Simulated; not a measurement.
# V_F in KF (Fm-3m), charge +1, part 2 of 2

How does the lattice of KF (Fm-3m) respond to V_F at charge +1, and which states lie at the filling edge? The model is a cell of 54 host atoms with 1 F taken out.

Plane-wave PAW DFT, PBEsol and HSE06; relaxation and single points of a defect supercell at fixed charge in a uniform background.

So far: The starting structure; Relaxing the atoms, PBEsol.

## 3. Geometry, HSE06

Level of this step: plane-wave PAW DFT, HSE06; relaxation of all atoms of a supercell at fixed charge in a uniform background; PAW set soft_1.

A change of functional changes the forces, most of all where a carrier localises, so the structure is relaxed again under HSE06.

The sampling is now the zone centre alone.

File qp1.hrelax/input.yaml:

```yaml
crystal:
  checkpoint: "../qp1.relax.run"
  host: checkpoint
total_charge: 1
basis:
  ecutwfc: 420
  xc_grid: 2
hamiltonian:
  xc: hse06
  pseudopotentials: { kind: paw, paw: { folder: soft_1 } }
kpoints:
  mp_grid: { grid: [1, 1, 1] }
scf:
  occupations: { method: fixed }
  max_iter: 60
output:
  forces: true
  charged_corrections:
    epsilon: 2.02
    static_epsilon: 6.21
    defect_position: [0.5, 0.5, 0.5]
relax:
  f_tol: 0.03
  max_steps: 40
  escape_saddle: false
checkpoint:
  read: "../qp1.relax.run"
  write: "../qp1.hrelax.run"
  compress: false
  write_wavefunctions: true
  write_every: 100000
```

Launch:

```console
> dft run input.yaml --threads 4 --pin off --max-ram 14131MiB --backend cpu --events-out ev --progress --plain --runs-dir out
```

Numbers of over 12 decimals in the logs are rounded to 6 here.

Output:

```text
[...]
Warning: checkpoint.read: hamiltonian.xc differs: saved pbesol, current hse06; the SCF iterates under this deck's functional from the saved state
crystal.checkpoint: the structure is that of <dir>, a `relax` run, at its step 4: its result, under pbesol at a charge of 1 e; 53 atoms read, 0 with a starting moment; this deck's functional is hse06; crystal.structure_sha256 for this input is
exact exchange: scf.exx.singularity resolves to wigner_seitz, which cuts the screened interaction at the faces of the exchange supercell's Wigner-Seitz cell, so that each pair interacts once, at the shortest of its separations (the periodic images that this [...]
[...]
davidson cushion auto → on  (no smearing: the cushion is to keep the highest requested band from converging to the state above it; pin scf.eigensolver.cushion to override)
Crystal: 53 atoms, lattice volume = 1009.949 Å³
Basis set: ecut = 420 eV, 19795 PW (Γ), exchange–correlation on 160×160×160 points (8 copies of the dense FFT grid, shifted against one another)
Bands: 265, of which v1, the nominal top of the filled ones, is band 212 counted from 1 (211 counted from 0)
Symmetry: 1 space group operations
[...]
k-points: 1
[...]
SCF iter   7: F=-62612.135650 eV  HF=-62612.135650 eV  |F-HF|=1.76e-7  |Δ(HF+E_count)|=   4.46e-8  Δρ=4.80e-6  dr2=6.72e-8  ethr=1.68e-10  ⟨swp⟩=5.0  Hψ=791  notcnv=0
SCF 1 converged in 7 iterations: F = -62612.135650 eV  dr2 = 6.72e-8
[...]
Exchange kernel: α = 0.2500, screened, ω = 0.2079 Å⁻¹, Wigner–Seitz truncation, v(0) = 920.7640 eV·Å³, q-mesh 1×1×1, nearest image of the exchange supercell L = 11.26 Å, pair-density grid 45×45×45, without the augmentation charges, whose exchange is taken in [...]
Frozen-core exchange: fock
[...]
SCF iter   1: F=—  HF=-62631.259844 eV  |F-HF|=—  |Δ(HF+E_count)|=         —  Δρ=7.32e-3  dr2=6.93e-1  ethr=7.55e-5  ⟨swp⟩=5.0  Hψ=1451  notcnv=0
eigensolver tolerance schedule calibrated: the retry pair's looser diagonalisation under-reported the residual by θ = 0.49 (0.16/decade); [...]
SCF iter   2: F=—  HF=-62631.078566 eV  |F-HF|=—  |Δ(HF+E_count)|=   1.81e-1  Δρ=5.70e-3  dr2=1.16e-1  ethr=5.98e-5  ⟨swp⟩=4.0  Hψ=836  notcnv=0
[...]
SCF iter   7: F=-62631.127575 eV  HF=-62631.127578 eV  |F-HF|=3.08e-6  |Δ(HF+E_count)|=   7.72e-4  Δρ=4.56e-5  dr2=2.32e-5  ethr=5.00e-9  ⟨swp⟩=5.0  Hψ=1049  notcnv=0
SCF 2 stopped early in 7 iterations: F = -62631.127575 eV  dr2 = 2.32e-5
  Residual-converged pass: ⟨swp⟩=3.0  Hψ=654  notcnv=0  max |occ|·‖R‖ = 5.3e-6 eV (tolerance 6.7e-6 eV)  dr2=2.32e-5  dr2_onsite=1.31e-6  max |Δocc| = 0.0e0
hybrid outer 1: dexx = +1.009e-1 eV, tail = 1.84e-4 eV
SCF iter   1: F=—  HF=-62631.128942 eV  |F-HF|=—  |Δ(HF+E_count)|=         —  Δρ=9.44e-5  dr2=6.07e-5  ethr=2.17e-7  ⟨swp⟩=3.0  Hψ=668  notcnv=0
[...]
SCF iter   3: F=-62631.128926 eV  HF=-62631.128926 eV  |F-HF|=3.29e-8  |Δ(HF+E_count)|=   1.52e-6  Δρ=3.12e-6  dr2=4.83e-8  ethr=1.11e-10  ⟨swp⟩=8.0  Hψ=888  notcnv=0
SCF 3 converged in 3 iterations: F = -62631.128926 eV  dr2 = 4.83e-8
[...]
hybrid outer 2: dexx = +2.025e-6 eV, tail = 1.60e-7 eV, Δε = 2.25e-3 eV (about 7.42e-5 eV left of the loop's levels), ΔF = 1.23e-3 eV/Å (tail 1.04e-3)
relax step   1: F+E_penalty+E_count = -62631.12892634 eV  Δ(F+E_penalty+E_count) = +0.000e0 eV  max|allowed force component| = 5.202e-2 eV/Å  Δτ_max = 0.0000 Å  (17 SCF iters, accepted)
[...]
relax step   2: F+E_penalty+E_count = -62631.12884557 eV  Δ(F+E_penalty+E_count) = +8.077e-5 eV  max|allowed force component| = 4.262e-2 eV/Å  Δτ_max = 0.0275 Å  (13 SCF iters, rejected (line search))
[...]
relax step   3: F+E_penalty+E_count = -62631.13100417 eV  Δ(F+E_penalty+E_count) = -2.078e-3 eV  max|allowed force component| = 1.408e-3 eV/Å  Δτ_max = 0.0138 Å  (11 SCF iters, accepted)
hybrid SCF converged: 2 outer / 11 inner (+0 warm-up), last move |dexx| = 1.27e-6 eV, tail = 2.54e-8 eV
Stability not checked: this state was not tested for a lower state beside it, because the functional holds exact exchange (a hybrid, or Hartree-Fock), whose exchange loop this test does not read (fock_operator; see scf.lower_state_search)
Free energy (F): -62631.131004 eV
[...]
Internal energy: -62631.131004 eV  (E = F + TS)
E sigma→0 (E₀):  -62631.131004 eV
Fermi energy:    0.033841 eV
[...]
--- Forces (eV/Å), atoms counted from 1 ---
  atom   1  K     -0.00009462     0.00013179    -0.00005080
  atom   2  F     -0.00016895    -0.00025190    -0.00018369
  [... 9 atoms left out ...]
  atom  12  F     -0.00001488    -0.00004304    -0.00004471
  [... 11 atoms left out ...]
  atom  24  F     -0.00006834     0.00018991    -0.00015706
  [... 3 atoms left out ...]
  atom  28  K      0.00024583    -0.00015352     0.00128236
  atom  29  F      0.00016625     0.00008529    -0.00001827
  [... 2 atoms left out ...]
  atom  32  K      0.00009418     0.00141671     0.00011030
  [... 1 atom left out ...]
  atom  34  K     -0.00131981     0.00020077    -0.00005961
  [... 4 atoms left out ...]
  atom  39  F     -0.00000785     0.00007820     0.00005799
  [... 4 atoms left out ...]
  atom  44  K      0.00130065    -0.00001424    -0.00015942
  [... 1 atom left out ...]
  atom  46  K     -0.00018386    -0.00133428    -0.00013428
  [... 3 atoms left out ...]
  atom  50  K     -0.00015539    -0.00002682    -0.00140583
  [... 3 atoms left out ...]
  max |Σ_I F_I| component: 6.45e-4 eV/Å
--- Charged-cell corrections in eV (Makov–Payne, q = +1.000 e, ε = 6.210) ---
[...]
E_corr1          = +0.333762  (monopole, q²α_M/2εL)
[...]
--- Band table (eV) ---
[...]
guard bands above this table: 25 of the run's 265 bands. The solve was not asked for them (output.publish_guard_bands: true or output.eigenvalues: true publishes all)
--- Relaxed structure (3 steps of the walk, 2 accepted, 0 SCFs on fresh bases) ---
  F+E_penalty+E_count = -62631.13100417 eV   max|allowed force component| = 1.408e-3 eV/Å
  atoms:
    - { symbol: K, position: [-0.000325, 0.000296, -0.000389] }
    - { symbol: F, position: [0.165973, 0.166602, 0.165914] }
    [... 9 atoms left out ...]
    - { symbol: F, position: [0.173052, 0.500278, 0.826234] }
    [... 11 atoms left out ...]
    - { symbol: F, position: [0.499703, 0.173592, 0.826287] }
    [... 3 atoms left out ...]
    - { symbol: K, position: [0.322312, 0.322841, 0.677011] }
    - { symbol: F, position: [0.499663, 0.500301, 0.826278] }
    [... 2 atoms left out ...]
    - { symbol: K, position: [0.322252, 0.677683, 0.322215] }
    [... 1 atom left out ...]
    - { symbol: K, position: [0.322263, 0.677716, 0.677002] }
    [... 4 atoms left out ...]
    - { symbol: F, position: [0.826316, 0.173650, 0.499623] }
    [... 4 atoms left out ...]
    - { symbol: K, position: [0.677092, 0.322887, 0.322202] }
    [... 1 atom left out ...]
    - { symbol: K, position: [0.677083, 0.322894, 0.677035] }
    [... 3 atoms left out ...]
    - { symbol: K, position: [0.677093, 0.677707, 0.322215] }
    [... 3 atoms left out ...]
```

The job ended after 4.6 min (4 threads of Arm Neoverse V1, shared host; peak memory 2 GiB; 17 min of CPU time).

The steps of the relaxation:

| step | energy less that of the first step (eV) | largest force component (eV/Å) |
| --- | --- | --- |
| 1 | 0.0000 | 0.0520 |
| 2 | 0.0001 | 0.0426 |
| 3 | -0.0021 | 0.0014 |

Relaxation step 2 was tried and not accepted.

The atoms that moved most (Å):

| atom | dx | dy | dz | length |
| --- | --- | --- | --- | --- |
| K50 | -0.002 | 0.000 | -0.014 | 0.014 |
| K32 | 0.001 | 0.014 | 0.001 | 0.014 |
| K46 | -0.002 | -0.013 | -0.001 | 0.013 |
| K34 | -0.013 | 0.002 | -0.001 | 0.013 |
| K28 | 0.002 | -0.001 | 0.012 | 0.013 |
| K44 | 0.012 | 0.000 | -0.001 | 0.012 |

The largest force component ends at 0.0014 eV/Å, within the tolerance of 0.03 eV/Å. The energy fell by 0.00 eV.

Neighbours of the ideal centre at the end:

| atom | distance (Å) |
| --- | --- |
| K46 | 2.820 |
| K34 | 2.825 |
| K50 | 2.825 |
| K28 | 2.826 |
| K44 | 2.826 |
| K32 | 2.831 |
| F29 | 3.674 |
| F45 | 3.675 |
| F39 | 3.675 |
| F24 | 3.675 |
| F12 | 3.678 |
| F33 | 3.678 |
| F43 | 3.679 |
| F22 | 3.680 |
| F31 | 3.682 |
| F16 | 3.682 |

## 4. Single point on the relaxed structure

The energy is taken again at one point at (¼, ¼, ¼), on the same structure. This run also reports how far each state near the gap is spread.

The sampling is now one point at (¼, ¼, ¼).

File qp1.hybq/input.yaml:

```yaml
crystal:
  checkpoint: "../qp1.hrelax.run"
  host: checkpoint
total_charge: 1
basis:
  ecutwfc: 420
  xc_grid: 2
hamiltonian:
  xc: hse06
  pseudopotentials: { kind: paw, paw: { folder: soft_1 } }
kpoints:
  mp_grid: { grid: [1, 1, 1], shift: [0.25, 0.25, 0.25] }
scf:
  occupations: { method: fixed }
  max_iter: 60
output:
  forces: true
  charged_corrections:
    epsilon: 2.02
    static_epsilon: 6.21
    defect_position: [0.5, 0.5, 0.5]
  eigenvalues: true
  eigenstates: { localisation: true }
  populations: true
checkpoint:
  read: "../qp1.hrelax.run"
  write: "../qp1.hybq.run"
  compress: false
  write_wavefunctions: false
  write_every: 100000
```

Output:

```text
[...]
Warning: kpoints.mp_grid.shift: disabling space-group detection — at a shift other than 0 and half a step a hybrid functional's run that is held to the crystal's symmetry can end above its lowest state, and by default nothing tells of it, so the full k-mesh [...]
[...]
Crystal: 53 atoms, lattice volume = 1009.949 Å³
Basis set: ecut = 420 eV, 19795 PW (Γ), exchange–correlation on 160×160×160 points (8 copies of the dense FFT grid, shifted against one another)
Bands: 265, of which v1, the nominal top of the filled ones, is band 212 counted from 1 (211 counted from 0)
Symmetry: 1 space group operations
k-points: 1
[...]
Stability of the state it starts from, as read at its close in the unpolarized treatment: not read, because the functional holds exact exchange (a hybrid, or Hartree-Fock), whose exchange loop this test does not read (fock_operator)
[...]
atom  46  K     -0.00026099    -0.00207084    -0.00021796
  [... 3 atoms left out ...]
  atom  50  K     -0.00023480    -0.00007410    -0.00216710
  [... 3 atoms left out ...]
  max |Σ_I F_I| component: 1.28e-4 eV/Å
--- Charged-cell corrections in eV (Makov–Payne, q = +1.000 e, ε = 2.020 of the electrons, 6.210 with the ions) ---
[...]
E_corr1          = +1.026070  (monopole, q²α_M/2εL)
  F Makov-Payne    = n/a  (the rows are of the electrons' constant alone; dft place-levels tells what screens the charge)
[...]
--- Band table (eV) ---
[...]
--- Löwdin populations: 53 sites ---
  site symbol       q [e]
     0      K      8.1255
     1      F      7.8031
  [... 21 atoms left out ...]
    23      F      7.8030
  [... 3 atoms left out ...]
    27      K      8.1157
    28      F      7.8030
  [... 2 atoms left out ...]
    31      K      8.1157
  [... 1 atom left out ...]
    33      K      8.1157
  [... 4 atoms left out ...]
    38      F      7.8030
  [... 4 atoms left out ...]
    43      K      8.1157
    44      F      7.8030
    45      K      8.1157
  [... 3 atoms left out ...]
    49      K      8.1157
  [... 3 atoms left out ...]
  spilling = 0.004257 (of n_electrons = 424.000000)
[key lines of the parts left out:]
Free energy (F): -62631.138874 eV
Fermi energy:    0.010005 eV
```

The job ended after 4.6 min (4 threads; peak memory 2.5 GiB; 18 min of CPU time).

Reading the cycles: dr2 is the Hartree energy of the density residual (eV), the measure of convergence; HF is the Harris–Foulkes estimate of the energy, which meets the free energy F at convergence.

Under HSE06 at one point at (¼, ¼, ¼) the largest force component on this structure is 0.00 eV/Å.

States next to the filling edge at the first k-point, on the run's own zero (eigenstates.tsv). The participation number counts the atoms that a state is spread over, of 53; bands count from 0.

| spin | band | energy (eV) | occupation | participation | largest share on | share |
| --- | --- | --- | --- | --- | --- | --- |
| both | 206 | -0.020 | 2.00 | 12.2 | F2 | 0.15 |
| both | 207 | -0.020 | 2.00 | 12.2 | F2 | 0.15 |
| both | 208 | -0.019 | 2.00 | 13.6 | F2 | 0.11 |
| both | 209 | -0.016 | 2.00 | 11.2 | F4 | 0.12 |
| both | 210 | 0.010 | 2.00 | 14.6 | F4 | 0.10 |
| both | 211 | 0.010 | 2.00 | 14.6 | F8 | 0.10 |
| both | 212 | 7.333 | 0.00 | 10.7 | K28 | 0.12 |
| both | 213 | 8.869 | 0.00 | 49.4 | K28 | 0.03 |
| both | 214 | 9.809 | 0.00 | 42.0 | K28 | 0.04 |
| both | 215 | 10.013 | 0.00 | 18.4 | K32 | 0.10 |
| both | 216 | 10.013 | 0.00 | 18.4 | K34 | 0.11 |

Under HSE06 at one point at (¼, ¼, ¼), the highest filled state is spread over 15 of 53 atoms, and the lowest empty one, 7.32 eV above it, is spread over 11 of 53 atoms.

Valence electrons by atom (Löwdin), nearest atoms first, with the excess over far atoms of the same element, which can also hold differences between inequivalent host sites (the log counts sites from 0):

| atom | distance from the centre (Å) | electrons | excess |
| --- | --- | --- | --- |
| K46 | 2.82 | 8.116 | -0.009 |
| K34 | 2.82 | 8.116 | -0.009 |
| K50 | 2.83 | 8.116 | -0.009 |
| K28 | 2.83 | 8.116 | -0.009 |
| K44 | 2.83 | 8.116 | -0.009 |
| K32 | 2.83 | 8.116 | -0.009 |
| F29 | 3.67 | 7.803 | 0.000 |
| F45 | 3.67 | 7.803 | 0.000 |

From the caveats of place-levels on the HSE06 run of this state at one point at (¼, ¼, ¼), each cut to its opening words:

- charge +1: how wide its charge is, is not read beside other atoms or cores, and a band state would take no correction
- charge +1: its alignment with the host at atomic sites is doubtful: the cell is too small to show whether the defect's potential has decayed: take a larger one

## 5. Results

* charge: +1
* total moment: none, the run has no spin polarisation
* energy gained in the first finished relaxation of this state as set up: 0.79 eV, from the randomly displaced start
* largest displacement from the ideal sites (HSE06): 0.17 Å, counted against the far atoms
* atoms nearest to the centre (HSE06): K 2.82, K 2.82, K 2.83, K 2.83, K 2.83, K 2.83 Å
* correction by place-levels, image charge and alignment (HSE06): 0.28 eV
* highest filled state at the first k-point: spread over 15 of 53 atoms
* lowest empty state at the first k-point: 7.32 eV above it, spread over 11 of 53 atoms

What this shows: At charge +1 the cell relaxes by 0.79 eV from its start (a figure that depends in part on that start) in its first finished relaxation; after the last one (HSE06) atoms stand up to 0.17 Å from the ideal sites; at the first k-point the highest filled state is spread over 15 of 53 atoms and the lowest empty one lies 7.32 eV above it. place-levels (HSE06) holds charge +1 at 0 μB, and puts (+1/0) at 6.39 eV above the valence top, with a gap of 8.29 eV. The energy fell by 0.786 eV from the randomly displaced start; against the sites as typed, K50 ends farthest off, by 0.18 Å, once the mean shift is taken out. Under HSE06, first to last step the energy falls by 0.002 eV; the largest move, 0.014 Å, is that of K50 and 1 other atom alike. What this leaves open: one k-point off the zone centre stands for the whole zone.

[Logs are printed without paths, hosts, clocks, repeated set-up lines and the standing remarks that a program may print on its own settings, such as how far it seeks lower states.]

[Hosts, paths, dates, database ids (printed as entryN), source tags and the programs' standing remarks are cut or masked in the printed files.]

[A defect's name tells the site on which it was built; relaxed atoms can leave that site.]

[For some hosts the program warned that the k-mesh of the response run may be too coarse for force constants and the static dielectric constant; such warnings are not shown here.]
